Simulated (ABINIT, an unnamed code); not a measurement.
# Converging GW for NaF (Villiaumite) in ABINIT, part 2 of 2

Wanted: a converged G0W0 gap of NaF (Villiaumite), or an estimate of the limit.

ABINIT 10.8.3.22 (patched build); PBEsol and many-body steps on it, plane waves. Known limits of the many-body steps: not at the basis limit; coarse k mesh.

So far. Step 3 (Screening, 4×4×4 mesh, 17 bands, screening to 76.2 eV): Local fields lower ε∞ by 2 %. On a Γ-centred mesh this coarse the value itself is usually too large, while a short band sum pulls it down. Step 4 (17 bands, 76.2 eV): The gap on the mesh goes from 6.18 eV to 11.07 eV, a correction of +4.89 eV.

## Step 6: 38 bands, 141.5 eV

This step: G0W0 on PBEsol, plane waves, norm-conserving pseudopotentials.

Contents of run.abi:

```
acell 3*1.0 Angstrom
rprim 
  -0.000000000000 2.320000000000 2.320000000000
  2.320000000000 -0.000000000000 2.320000000000
  2.320000000000 2.320000000000 -0.000000000000
ntypat 2
znucl 11 9
natom 2
typat 1 2
xred 
  0.000000000000 0.000000000000 0.000000000000
  0.500000000000 0.500000000000 0.500000000000
pp_dirpath "pseudos"
pseudos "Na.upf, F.upf"
ecut 38
ngkpt 4 4 4
nshiftk 1
shiftk 0 0 0
kptopt 1
chksymbreak 0
istwfk *1
occopt 1
irdwfk 1
optdriver 4
nband 38
gwcalctyp 0
ecutsigx 38
symsigma 1
nkptgw 1
kptgw 
  0.0000000000 0.0000000000 0.0000000000
bdgw 
  6 12
ecuteps 5.2
irdscr 1
ppmodel 1
indata_prefix "in"
outdata_prefix "out"
tmpdata_prefix "tmp"
```

Started as:

```
abinit run.abi > log
```

Numbers of over 12 decimals in the logs are rounded to 6 here.

Output:

```text
.Version 10.8.3.22 of ABINIT. v10.8.2 released Aug 2026.

 Symmetries : space group Fm -3 m (#225); Bravais cF (face-center cubic)
[... echo of the input left out ...]
== DATASET  1 ==================================================================
-   mpi_nproc: 1, omp_nthreads: -1 (-1 if OMP is not activated)

--- !DatasetInfo
iteration_state: {dtset: 1, }
dimensions: {natom: 2, nkpt: 8, mband: 38, nsppol: 1, nspinor: 1, nspden: 1, mpw: 1917, }
cutoff_energies: {ecut:  38.0, pawecutdg:  -1.0, }
electrons: {nelect:   1.60000000E+01, charge:   0.00000000E+00, occopt:   1.00000000E+00, tsmear:   1.00000000E-02, }

 SIGMA: Calculation of the GW corrections

 Based on a program developped by R.W. Godby, V. Olevano, G. Onida, and L. Reining.
 Incorporated in ABINIT by V. Olevano, G.-M. Rignanese, and M. Torrent.
.Using double precision arithmetic ; gwpc =  8

[... cell and pseudopotentials left out ...]
--------------------------------------------------------------------------------

 ==== K-mesh for the wavefunctions ====
 Number of points in the irreducible wedge :     8
[... list of points left out ...]
 Together with 48 symmetry operations and time-reversal symmetry
 yields    64 points in the full Brillouin Zone.

 ==== Q-mesh for screening function ====
 Number of points in the irreducible wedge :     8
[... list of points left out ...]
 Together with 48 symmetry operations and time-reversal symmetry
 yields    64 points in the full Brillouin Zone.

 vcoul_init : cutoff-mode = AUXILIARY_FUNCTION
 q-points for optical limit:   1
     1)      0.000010    0.000020    0.000030
 setmesh: FFT mesh size selected  =    36x   36x   36
          total number of points  =        46656

 Number of electrons calculated from density =   16.0000; Expected =   16.0000
[...]
number of q-points in BZ                           64
 number of frequencies for dSigma/dE                 9
 frequency step for dSigma/dE [eV]                0.25
 number of omega for Sigma on real axis              0
 max omega for Sigma on real axis  [eV]           0.00
 zcut for avoiding poles [eV]                     0.10

 EPSILON^-1 parameters (SCR file):
 dimension of the eps^-1 matrix on file            113
 dimension of the eps^-1 matrix used               113
 number of plane-waves for wavefunctions          1917
 number of bands                                    38
 number of q-points in IBZ                           8
 number of frequencies                               2
 number of real frequencies                          1
 number of imag frequencies                          1

 matrix elements of self-energy operator (all in [eV])

 Perturbative Calculation

--- !SelfEnergy_ee
iteration_state: {dtset: 1, }
kpoint     : [   0.000,    0.000,    0.000, ]
spin       : 1
KS_gap     :    6.180
QP_gap     :   10.453
Delta_QP_KS:    4.273
data: !SigmaeeData |
     Band     E0 <VxcDFT>   SigX SigC(E0)      Z dSigC/dE  Sig(E)    E-E0       E
        6  -1.485 -22.214 -30.058   4.736   0.822  -0.216 -24.769  -2.555  -4.039
        7  -1.485 -22.214 -30.058   4.736   0.822  -0.216 -24.769  -2.555  -4.039
        8  -1.485 -22.214 -30.058   4.736   0.822  -0.216 -24.769  -2.555  -4.039
        9   4.696  -9.609  -5.258  -2.450   0.904  -0.106  -7.890   1.718   6.414
       10  17.416  -7.362  -2.141  -2.922   0.905  -0.104  -5.280   2.082  19.498
       11  17.416  -7.362  -2.141  -2.922   0.905  -0.104  -5.280   2.082  19.498
       12  17.416  -7.362  -2.141  -2.922   0.905  -0.104  -5.280   2.082  19.498

== END DATASET(S) ==============================================================
================================================================================

 -outvars: echo values of variables after computation  --------
           etotal      0.0000000000E+00
            nband          38
             nkpt           8
          spgroup         225
 [... the other variables as echoed above ...]

 Calculation completed.
```

Numbers from this step:

```
G0W0 gap on the points computed              : 10.45 eV
starting gap on the mesh                     : 6.181 eV
k of the valence top                         : 0, 0, 0
k of the conduction bottom                   : 0, 0, 0
Z at the valence top                         : 0.822
Z at the conduction bottom                   : 0.904
least direct G0W0 gap on the computed points : 10.45 eV
```

Against G0W0 in ABINIT (4×4×4 mesh, 17 bands, screening to 76.2 eV, Godby-Needs plasmon pole), the gap moves by −0.618 eV.

## Step 7: Screening, 4×4×4 mesh, 82 bands, screening to 217.7 eV

This step: RPA screening on PBEsol, plane waves, norm-conserving pseudopotentials.

Changes to run.abi since step 6:

```diff
@@ -23,15 +23,8 @@
 irdwfk 1
-optdriver 4
-nband 38
-gwcalctyp 0
-ecutsigx 38
-symsigma 1
-nkptgw 1
-kptgw 
-  0.0000000000 0.0000000000 0.0000000000
-bdgw 
-  6 12
-ecuteps 5.2
-irdscr 1
-ppmodel 1
+optdriver 3
+nband 82
+ecuteps 8
+inclvkb 2
+awtr 1
+symchi 1
 indata_prefix "in"
```

Started as:

```
abinit run.abi > log
```

Output:

```text
.Version 10.8.3.22 of ABINIT. v10.8.2 released Aug 2026.

 Symmetries : space group Fm -3 m (#225); Bravais cF (face-center cubic)
[... echo of the input left out ...]
== DATASET  1 ==================================================================
-   mpi_nproc: 1, omp_nthreads: -1 (-1 if OMP is not activated)

--- !DatasetInfo
iteration_state: {dtset: 1, }
dimensions: {natom: 2, nkpt: 8, mband: 82, nsppol: 1, nspinor: 1, nspden: 1, mpw: 1917, }
cutoff_energies: {ecut:  38.0, pawecutdg:  -1.0, }
[...]
--------------------------------------------------------------------------------
[... chi0 elements left out ...]
 For q-point:  0.000010 0.000020 0.000030
  dielectric constant =   1.8257
  dielectric constant without local fields =   1.9249

  Average fulfillment of the sum rule on Im[epsilon] for q-point    1 :     59.70  [%]
[... wings left out ...]
  q-point number  2        q = ( 0.250000, 0.000000, 0.000000) [r.l.u.]
--------------------------------------------------------------------------------
[... chi0 elements left out ...]
  Average fulfillment of the sum rule on Im[epsilon] for q-point    2 :     73.15  [%]

 [... 6 further q-points ...]
```

This step gave:

- ε∞ with local fields, on this mesh, along the program's q direction: 1.826
- the same without local fields: 1.925
- plasma frequency: 29.72 eV
- plane waves in the screening matrix: 169

## Step 8: 82 bands, 217.7 eV

This step: G0W0 on PBEsol, plane waves, norm-conserving pseudopotentials.

Changes to run.abi since step 7:

```diff
@@ -23,8 +23,15 @@
 irdwfk 1
-optdriver 3
+optdriver 4
 nband 82
+gwcalctyp 0
+ecutsigx 38
+symsigma 1
+nkptgw 1
+kptgw 
+  0.0000000000 0.0000000000 0.0000000000
+bdgw 
+  6 12
 ecuteps 8
-inclvkb 2
-awtr 1
-symchi 1
+irdscr 1
+ppmodel 1
 indata_prefix "in"
```

Started as:

```
abinit run.abi > log
```

Output:

```text
.Version 10.8.3.22 of ABINIT. v10.8.2 released Aug 2026.

 Symmetries : space group Fm -3 m (#225); Bravais cF (face-center cubic)
[... echo of the input left out ...]
== DATASET  1 ==================================================================
-   mpi_nproc: 1, omp_nthreads: -1 (-1 if OMP is not activated)

--- !DatasetInfo
iteration_state: {dtset: 1, }
dimensions: {natom: 2, nkpt: 8, mband: 82, nsppol: 1, nspinor: 1, nspden: 1, mpw: 1917, }
cutoff_energies: {ecut:  38.0, pawecutdg:  -1.0, }
[...]
10  17.416  -7.362  -2.141  -3.150   0.905  -0.105  -5.488   1.873  19.290
       11  17.416  -7.362  -2.141  -3.150   0.905  -0.105  -5.488   1.873  19.290
       12  17.416  -7.362  -2.141  -3.150   0.905  -0.105  -5.488   1.873  19.290

== END DATASET(S) ==============================================================
================================================================================

 -outvars: echo values of variables after computation  --------
           etotal      0.0000000000E+00
            nband          82
             nkpt           8
          spgroup         225
 [... the other variables as echoed above ...]

 Calculation completed.
```

This step gave:

```yaml
g0w0_gap_on_the_points_computed: 10.50 eV
starting_gap_on_the_mesh: 6.181 eV
k_of_the_valence_top: 0, 0, 0
k_of_the_conduction_bottom: 0, 0, 0
least_direct_g0w0_gap_on_the_computed_points: 10.50 eV
```

Against G0W0 in ABINIT (4×4×4 mesh, 38 bands, screening to 141.5 eV, Godby-Needs plasmon pole), the gap moves by +0.050 eV.

## Step 9: Side by side

```csv
run,mesh,bands,screening cutoff (eV),DFT gap (eV),gap on the mesh (eV),direct (eV),ε∞ used
"17 bands, 76.2 eV",4×4×4,17,76.2,6.181,11.071,11.071,1.77
"38 bands, 141.5 eV",4×4×4,38,141.5,6.181,10.453,10.453,1.82
"82 bands, 217.7 eV",4×4×4,82,217.7,6.181,10.503,10.503,1.83
```

## Step 10: Summary of results

```yaml
17_bands_76p2_ev: 11.071 eV
38_bands_141p5_ev: 10.453 eV
82_bands_217p7_ev: 10.503 eV
known_limits: not at the basis limit; coarse k mesh
```

In words: From the first rung to the last the gap moves by −0.57 eV. The gap turns back along the series, so no limit is drawn from it. In the G0W0 runs levels were corrected at 1 k point alone, so a gap called «on the mesh» is the least over those, and an edge elsewhere would be missed. The 4×4×4 mesh is coarse for this cell, which bears on the long-range parts of exchange and screening.

[Paths, hosts, dates, memory and timing lines, banners, echoed tables and standing remarks are left out of the program output.]

[Logs are printed without paths, hosts, clocks, repeated set-up lines and the standing remarks that a program may print on its own settings, such as how far it seeks lower states.]

[Runs of the session that timed out or met a known fault of the program may be left out.]

[Hosts, paths, dates, database ids (printed as entryN), source tags and the programs' standing remarks are cut or masked in the printed files.]

[G0W0 gaps are taken among the corrected bands and points alone; a level outside them can change the order at an edge.]

[Where the unnamed code stands beside ABINIT at settings called matched, ABINIT's density can come from a denser mesh and the files from another edition; pairs whose starting gaps differed by over 0.03 eV were left out, so agreement reads better than it is.]
